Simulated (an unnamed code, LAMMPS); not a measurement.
**Molecular dynamics of glassy CaAl2Si2O8 (130 atoms)**

Aim: follow glassy CaAl2Si2O8 (130 atoms) for a short time with forces from DFT, then look at structure and electrons in the last frame.

Program: the unnamed code. Level of theory: Kohn-Sham DFT, RPBE, PAW (set soft_2), plane waves. Results are calculated unless marked as measured.

**What experiment says.** A Ca0.25Al0.5Si0.5O2 glass plate was measured by high-energy x-ray diffraction at 20 K and the Si-O distance was fitted in the PDF (“Polyhedral units and network connectivity in calcium aluminosilicate glasses from high-energy x-ray diffraction”, 2000, arxiv:cond-mat/0007490): nearest Si–O distance 1.6 Å; number of O about Si 3.85; nearest Al–O distance 1.75 Å; number of O about Al 4; nearest Ca–O distance 2.36 Å (by high-energy XRD, Gaussian fit to PDF); number of O about Ca 5.2 (by high-energy XRD, Gaussian fit to PDF).

### 1. The structure

The cell holds 130 atoms: 20 Al, 10 Ca, 80 O and 20 Si. Its edges and angles: a = 11.949 Å, b = 11.949 Å, c = 11.949 Å, α = 90.0°, β = 90.0°, γ = 90.0°. 130 atoms (20 Al, 10 Ca, 80 O, 20 Si) placed at random at 2.71 g/cm³, melted at 4500 K for 20 ps at fixed volume with the Morse and Coulomb pair potential with partial charges (Pedone, Malavasi, Menziani, Cormack and Segre, J. Phys. Chem. B 110, 11780 (2006)). Quenched from 4500 K to 300 K at 10 K/ps and fixed volume, held 5 ps.

Limits known from the start: The quench rate of 10 K/ps is many orders above laboratory rates, so the cell is likely richer in defects and strain than a real sample. The starting topology of bonds comes from the classical model, and needn't be the one that DFT or experiment would give. The Brillouin zone is sampled at Γ only, in a cell whose shortest periodic width is 12 Å.

### 2. The classical run that made the cell

A classical potential supplies the starting structure, since it reaches far longer times than DFT.

This step: classical MD, Morse and Coulomb pair potential with partial charges (Pedone, Malavasi, Menziani, Cormack and Segre, J. Phys. Chem. B 110, 11780 (2006)) (LAMMPS 22 Jul 2025 - Update 4).

File in.lmp:

```
# melt-quench of Al20Ca10O80Si20
units metal
atom_style charge
boundary p p p
region box block 0 11.9487 0 11.9487 0 11.9487
create_box 4 box
mass 1 26.9815   # Al
mass 2 40.0780   # Ca
mass 3 15.9990   # O
mass 4 28.0850   # Si
create_atoms 1 random 20 373186 NULL overlap 1.5 maxtry 2000
create_atoms 2 random 10 373193 NULL overlap 1.5 maxtry 2000
create_atoms 3 random 80 373200 NULL overlap 1.5 maxtry 2000
create_atoms 4 random 20 373207 NULL overlap 1.5 maxtry 2000
pair_style hybrid/overlay pedone 5.5 coul/long 8.0
pair_coeff * * coul/long
pair_coeff 1 3 pedone 0.361581 1.900442 2.164818 0.9   # Al-O
pair_coeff 2 3 pedone 0.030211 2.241334 2.923245 5   # Ca-O
pair_coeff 3 3 pedone 0.042395 1.379316 3.618701 22   # O-O
pair_coeff 3 4 pedone 0.340554 2.006700 2.100000 1   # Si-O
set type 1 charge 1.8
set type 2 charge 1.2
set type 3 charge -1.2
set type 4 charge 2.4
kspace_style pppm 1.0e-4
neigh_modify delay 0 every 1 check yes
thermo_style custom step time temp pe press density
thermo_modify norm yes
timestep 0.002
thermo 100
min_style cg
minimize 1e-4 1e-4 200 2000
reset_timestep 0
velocity all create 4500 373187 mom yes dist gaussian
# [... 11 lines left out ...]
fix md all nvt temp 4500 300 0.2
run 210000 post no
unfix md
thermo 1250
fix md all nvt temp 300 300 0.2
run 2500 post no
unfix md
write_dump all custom glass.dump id type xs ys zs modify sort id
```

The run is started by

```console
$ lmp -in in.lmp -log none -nocite
```

Numbers of over 12 decimals in the logs are rounded to 6 here.

What it wrote:

```text
LAMMPS (22 Jul 2025 - Update 4)
Created orthogonal box = (0 0 0) to (11.9487 11.9487 11.9487)
Created 20 atoms
Created 10 atoms
Created 80 atoms
Created 20 atoms
PPPM initialization ...
  G vector (1/distance) = 0.37386473
  grid = 12 12 12
  estimated relative force accuracy = 8.5561111e-05
   Step          Time           Temp          PotEng         Press         Density
         0   0              0             -2.3946838      691036.79      2.7080015
        88   0.176          0             -14.4207       -32134.342      2.7080015
Loop on 1 MPI rank(s) for 88 steps with 130 atoms
Minimization stats:
  Stopping criterion = energy tolerance
  Energy initial, next-to-last, final =
     -2.39468378199795  -14.4195446936803  -14.4206999060727
  Force two-norm initial, final = 351.01896 2.1393132
  Iterations, force evaluations = 88 108
   Step          Time           Temp          PotEng         Press         Density
[... 7 lines left out ...]
      3332   6.664          4043.2752     -13.738291      26961.414      2.7080015
      4998   9.996          4826.3862     -13.697599      58258.613      2.7080015
      6664   13.328         3985.0699     -13.626384      74914.127      2.7080015
      8330   16.66          4726.3689     -13.739356      39692.542      2.7080015
      9996   19.992         4300.1058     -13.784769      10446.304      2.7080015
[... 1 line left out ...]
Loop on 1 MPI rank(s) for 10000 steps with 130 atoms
   Step          Time           Temp          PotEng         Press         Density
[... 12 lines left out ...]
Loop on 1 MPI rank(s) for 210000 steps with 130 atoms
   Step          Time           Temp          PotEng         Press         Density
    221000   442            304.91245     -14.48966      -24522.118      2.7080015
    221250   442.5          259.44192     -14.494738     -19207.771      2.7080015
    222500   445            290.43456     -14.492937     -11129.958      2.7080015
    223500   447            304.54994     -14.492635     -26715.555      2.7080015
Loop on 1 MPI rank(s) for 2500 steps with 130 atoms
```

Hardware: 1 thread of Arm Neoverse V1, shared host.

### 3. Single point at the start

A single point comes first, to see the forces before anything moves.

File input.yaml:

```yaml
crystal:
  lattice:
    - [11.9487, 0.0, 0.0]
    - [0.0, 11.9487, 0.0]
    - [0.0, 0.0, 11.9487]
  atoms:
    - { symbol: Al, position: [0.0731, 0.2708, 0.32892] }
    - { symbol: Al, position: [0.75664, 0.69799, 0.05418] }
    - { symbol: Al, position: [0.17019, 0.19755, 0.02094] }
    - { symbol: Al, position: [0.26709, 0.45092, 0.66984] }
    - { symbol: Al, position: [0.36058, 0.1334, 0.15911] }
    - { symbol: Al, position: [0.83019, 0.9164, 0.66527] }
    - { symbol: Al, position: [0.39726, 0.23591, 0.74731] }
    - { symbol: Al, position: [0.6885, 0.74334, 0.78484] }
    - { symbol: Al, position: [0.51948, 0.46936, 0.6821] }
    - { symbol: Al, position: [0.09873, 0.06151, 0.21849] }
    - { symbol: Al, position: [0.88114, 0.18007, 0.01018] }
    - { symbol: Al, position: [0.08827, 0.8818, 0.77479] }
    - { symbol: Al, position: [0.70074, 0.29318, 0.13052] }
    - { symbol: Al, position: [0.90157, 0.08323, 0.37025] }
    - { symbol: Al, position: [0.33526, 0.5157, 0.23027] }
    - { symbol: Al, position: [0.51515, 0.90268, 0.83586] }
    - { symbol: Al, position: [0.01726, 0.17666, 0.55788] }
    - { symbol: Al, position: [0.31286, 0.97992, 0.96573] }
    - { symbol: Al, position: [0.6839, 0.83337, 0.46642] }
    - { symbol: Al, position: [0.71913, 0.07167, 0.19049] }
    - { symbol: Ca, position: [0.31643, 0.70509, 0.07314] }
    - { symbol: Ca, position: [0.11322, 0.20621, 0.79365] }
    - { symbol: Ca, position: [0.88732, 0.4633, 0.18292] }
    - { symbol: Ca, position: [0.51148, 0.78796, 0.30165] }
    - { symbol: Ca, position: [0.34532, 0.77167, 0.70155] }
    - { symbol: Ca, position: [0.30539, 0.45995, 0.90162] }
    - { symbol: Ca, position: [0.79556, 0.94742, 0.94764] }
    - { symbol: Ca, position: [0.01914, 0.84451, 0.52821] }
    - { symbol: Ca, position: [0.55124, 0.58209, 0.91375] }
    - { symbol: Ca, position: [0.9516, 0.48478, 0.44354] }
    - { symbol: O, position: [0.815, 0.87416, 0.52827] }
    - { symbol: O, position: [0.41789, 0.02013, 0.06933] }
    [... 92 atom lines left out ...]
    - { symbol: Si, position: [0.9315, 0.54005, 0.94989] }
    - { symbol: Si, position: [0.28881, 0.98966, 0.37447] }
    - { symbol: Si, position: [0.03339, 0.71943, 0.26707] }
    - { symbol: Si, position: [0.5857, 0.53513, 0.20226] }
    - { symbol: Si, position: [0.12756, 0.42741, 0.10474] }
    - { symbol: Si, position: [0.27358, 0.73248, 0.39622] }
kpoints:
  mp_grid: { grid: [1, 1, 1] }
hamiltonian:
  xc: rpbe
scf:
  occupations: { method: fixed }
output:
  forces: true
```

The run is started by

```console
$ dft run input.yaml --threads 4 --pin off --max-ram 8192MiB --backend cpu --events-out ev --progress --plain --runs-dir out
```

What it wrote:

```text
Engine: dft, aarch64-unknown-linux-gnu
Pseudopotentials: kind: paw
Pseudopotential: Al, paw, valence charge 3, recommended cutoff 420 eV (normal), Al.paw
Pseudopotential: Ca, paw, valence charge 10, recommended cutoff 420 eV (normal), Ca.paw
Pseudopotential: O, paw, valence charge 6, recommended cutoff 420 eV (normal), O.paw
Pseudopotential: Si, paw, valence charge 4, recommended cutoff 420 eV (normal), Si.paw
Functional definition: RPBE
  parameter kappa = 0.804
  parameter beta = 0.066725
  exchange = rpbe_x(kappa = kappa, mu = beta*pi^2/3)
  correlation = pbe_c(beta = beta)
Crystal: 130 atoms, lattice volume = 1705.933 Å³
Basis set: ecut = 420 eV, 33371 PW (Γ), exchange–correlation on 160×160×160 points (8 copies of the dense FFT grid, shifted against one another)
Bands: 490, of which v1, the nominal top of the filled ones, is band 360 counted from 1 (359 counted from 0)
Symmetry: 1 space group operations
Space group: P1 (ITA 1), of the structure as read, at distance tolerance 1.2e-4 Å
k-points: 1
Non-local potential: Al, projectors of the file, l = 0: 2, l = 1: 2, l = 2: 1
Non-local potential: Ca, projectors of the file, l = 0: 3, l = 1: 2, l = 2: 2
Non-local potential: O, projectors of the file, l = 0: 2, l = 1: 2, l = 2: 1
Non-local potential: Si, projectors of the file, l = 0: 2, l = 1: 2, l = 2: 2
PAW form: soft (Blöchl's): semilocal exchange-correlation on the pseudo side does not see the compensation charge
PAW frozen core: Al, regenerated for the run's functional, and the local potential with it (the file was generated under x = pbe(κ = 0.804, μ = 0.219515), c = pbe(β = 0.066725))
PAW frozen core: Ca, regenerated for the run's functional, and the local potential with it (the file was generated under x = pbe(κ = 0.804, μ = 0.219515), c = pbe(β = 0.066725))
PAW frozen core: O, regenerated for the run's functional, and the local potential with it (the file was generated under x = pbe(κ = 0.804, μ = 0.219515), c = pbe(β = 0.066725))
PAW frozen core: Si, regenerated for the run's functional, and the local potential with it (the file was generated under x = pbe(κ = 0.804, μ = 0.219515), c = pbe(β = 0.066725))
PAW one-centre angular grid: Al, 110 points (default); XC on 64 Gauss nodes
PAW one-centre angular grid: Ca, 110 points (default); XC on 64 Gauss nodes
PAW one-centre angular grid: O, 110 points (default); XC on 64 Gauss nodes
PAW one-centre angular grid: Si, 110 points (default); XC on 64 Gauss nodes
Initial density: superposition of atomic densities (neutral atoms: chi_scale 0, normalization atom), corrected by the library's trained network
Initial wavefunctions: pseudopotential atomic-orbital guess
Functional: x = rpbe, c = pbe(β = 0.066725)
SCF iter   1: F=—  HF=-87492.316948 eV  |F-HF|=—  |Δ(HF+E_count)|=         —  Δρ=4.41e-3  dr2=3.78e-1  ethr=1.77e-3  ⟨swp⟩=6.0  Hψ=1633  notcnv=0  defer=128
preconditioner: auto → Resta (q_TF=auto, 2.363 Å⁻¹)  ε∞=3.1  [insulator: Δε(μ)=3.384 eV  Ē_g=16.393 eV  n_scr=388 (ndim 8)  ℏωp=23.8 eV  f_vac=0.097  ε∞_Penn≈3.1]
SCF iter   2: F=—  HF=-87492.277665 eV  |F-HF|=—  |Δ(HF+E_count)|=   3.93e-2  Δρ=2.21e-3  dr2=5.57e-2  ethr=5.25e-5  ⟨swp⟩=3.0  Hψ=841  notcnv=0  defer=128
SCF iter   3: F=—  HF=-87492.281979 eV  |F-HF|=—  |Δ(HF+E_count)|=   4.31e-3  Δρ=8.89e-4  dr2=1.64e-2  ethr=7.73e-6  ⟨swp⟩=5.0  Hψ=719  notcnv=0  defer=110
automatic band count: iteration 3 solves 472 bands in place of 490: the levels show a gap, and the empty bands left out lie too high to hold charge; the band table lists the bands solved (type scf.n_extra_bands for more)
SCF iter   4: F=—  HF=-87492.284574 eV  |F-HF|=—  |Δ(HF+E_count)|=   2.60e-3  Δρ=2.32e-4  dr2=8.23e-4  ethr=2.28e-6  ⟨swp⟩=3.0  Hψ=632  notcnv=0  defer=110
SCF iter   5: F=—  HF=-87492.285164 eV  |F-HF|=—  |Δ(HF+E_count)|=   5.90e-4  Δρ=1.28e-4  dr2=2.37e-4  ethr=1.14e-7  ⟨swp⟩=2.0  Hψ=716  notcnv=0  defer=110
SCF iter   6: F=—  HF=-87492.285344 eV  |F-HF|=—  |Δ(HF+E_count)|=   1.80e-4  Δρ=3.01e-5  dr2=1.51e-5  ethr=3.30e-8  ⟨swp⟩=2.0  Hψ=716  notcnv=0  defer=110
SCF iter   7: F=—  HF=-87492.285526 eV  |F-HF|=—  |Δ(HF+E_count)|=   1.82e-4  Δρ=1.64e-5  dr2=3.49e-6  ethr=2.10e-9  ⟨swp⟩=2.0  Hψ=832  notcnv=0  defer=110
SCF iter   8: F=—  HF=-87492.285530 eV  |F-HF|=—  |Δ(HF+E_count)|=   4.42e-6  Δρ=7.99e-6  dr2=9.01e-7  ethr=4.85e-10  ⟨swp⟩=2.0  Hψ=714  notcnv=0  defer=110
SCF iter   9: F=-87492.285531 eV  HF=-87492.285531 eV  |F-HF|=4.13e-8  |Δ(HF+E_count)|=   5.98e-7  Δρ=2.12e-6  dr2=7.19e-8  ethr=1.39e-11  ⟨swp⟩=3.0  Hψ=1551  notcnv=0
SCF 1 converged in 9 iterations: F = -87492.285531 eV  dr2 = 7.19e-8
  greatest PAW one-centre occupation: 0.995 electrons in one spin orbital (limit 2), on the Ca atom at site 25 (counted from 0), in its partial waves of l = 0
SCF converged after 9 iterations
Free energy (F): -87492.285531 eV
Harris-Foulkes:  -87492.285531 eV  (|F-HF|=4.13e-8)
Internal energy: -87492.285531 eV  (E = F + TS)
E sigma→0 (E₀):  -87492.285531 eV
Fermi energy:    4.600385 eV
--- Per-component energies (eV) ---
  E_band       = -3317.228340
  E_kinetic    = 18528.421543
  E_local      = -45887.448867  (includes V_loc(G=0)·N_el)
  E_nonlocal   = 5071.333773
  E_hartree    = 16760.034551
  E_xc         = -9317.178101
  E_vxc        = -10901.819265  (∫ρ·V_xc dr)
  E_paw        = -41166.073840  (= ΣΔE_a)
  E_vpaw       = -3647.978878  (= ΣTr[D̂ρ^β])
  E_aug_tail   = 0.201796  (compensation charges beyond the density's cutoff)
  E_ewald      = -31478.566978
  E_core_change = -3.009409  (= ΣΔE_core)
  E_smearing   = -0.000000  (= −TS)
  E_closure    = 0.000000  (closes the sum)
  Σ components = -87492.285531   (vs F -87492.285531, Δ=0.00e0)
--- Forces (eV/Å), atoms counted from 1 ---
  atom   1  Al    -1.42585976     0.42353221     0.75589078
  atom   2  Al    -1.20423329     0.78399956     0.69131190
  atom   3  Al    -1.91886247    -2.42751297     1.25681372
  atom   4  Al     1.07114317    -0.87250413    -2.26556842
  atom   5  Al    -1.11410866    -1.94824676     1.25959122
  atom   6  Al    -0.54504980     0.36901090    -0.89614120
  atom   7  Al     0.69483762     1.94549448     0.94489525
  atom   8  Al    -0.13684629     1.63243093    -1.83921130
  atom   9  Al     0.84596678     0.23483453    -0.59759201
  atom  10  Al     0.48495376    -1.41937916    -0.93463101
  atom  11  Al     1.00608199     3.02283646    -1.16392379
  atom  12  Al    -0.20806950     0.36605178     1.39394785
  atom  13  Al    -0.41663729     0.85935437    -0.74207328
  atom  14  Al    -0.39487083     1.07962447     0.50420706
[...]
atom 129  Si     0.27412169    -1.72607457    -1.51305287
  atom 130  Si    -1.58903667     2.28768756    -1.68793380
  max |Σ_I F_I| component: 6.88e-5 eV/Å
```

Elapsed: 23 s, on 4 threads of Arm Neoverse V1, shared host; peak memory 2.2 GiB.

The run gave:

```yaml
free_energy: -87492.2855 eV
free_energy_per_atom: -673.0176 eV/atom
scf_cycles: 9
r_m_s_force_component: 1.258 eV/Å
longest_force: 5.542 eV/Å
fermi_energy: 4.6 eV
```

The r.m.s. force component of 1.3 eV/Å sets the starting point.

Neighbours are counted within 2.19 Å (O-Al), 2.12 Å (O-Si), 2.93 Å (O-Ca).

Length of the force by element and coordination:

```csv
element,coordination,atoms,mean length of the force (eV/Å),spread,least,most
Al,all,20,2.13,0.787,1.06,4.00
Ca,all,10,0.872,0.416,0.312,1.88
Ca,4,2,0.788,0.110,0.678,0.897
Ca,5,3,0.613,0.336,0.312,1.08
Ca,6,5,1.06,0.442,0.559,1.88
O,all,80,1.81,0.919,0.256,4.38
O,2,30,1.75,0.947,0.348,4.38
O,3,47,1.85,0.843,0.256,4.02
O,4,3,1.72,1.52,0.411,3.86
Si,all,20,2.77,1.03,1.32,5.54
```

(Part 1 of 3 ends here.)

[Logs are printed without paths, hosts, clocks, repeated set-up lines and the standing remarks that a program may print on its own settings, such as how far it seeks lower states.]

[Hosts, paths, dates, database ids (printed as entryN), source tags and the programs' standing remarks are cut or masked in the printed files.]
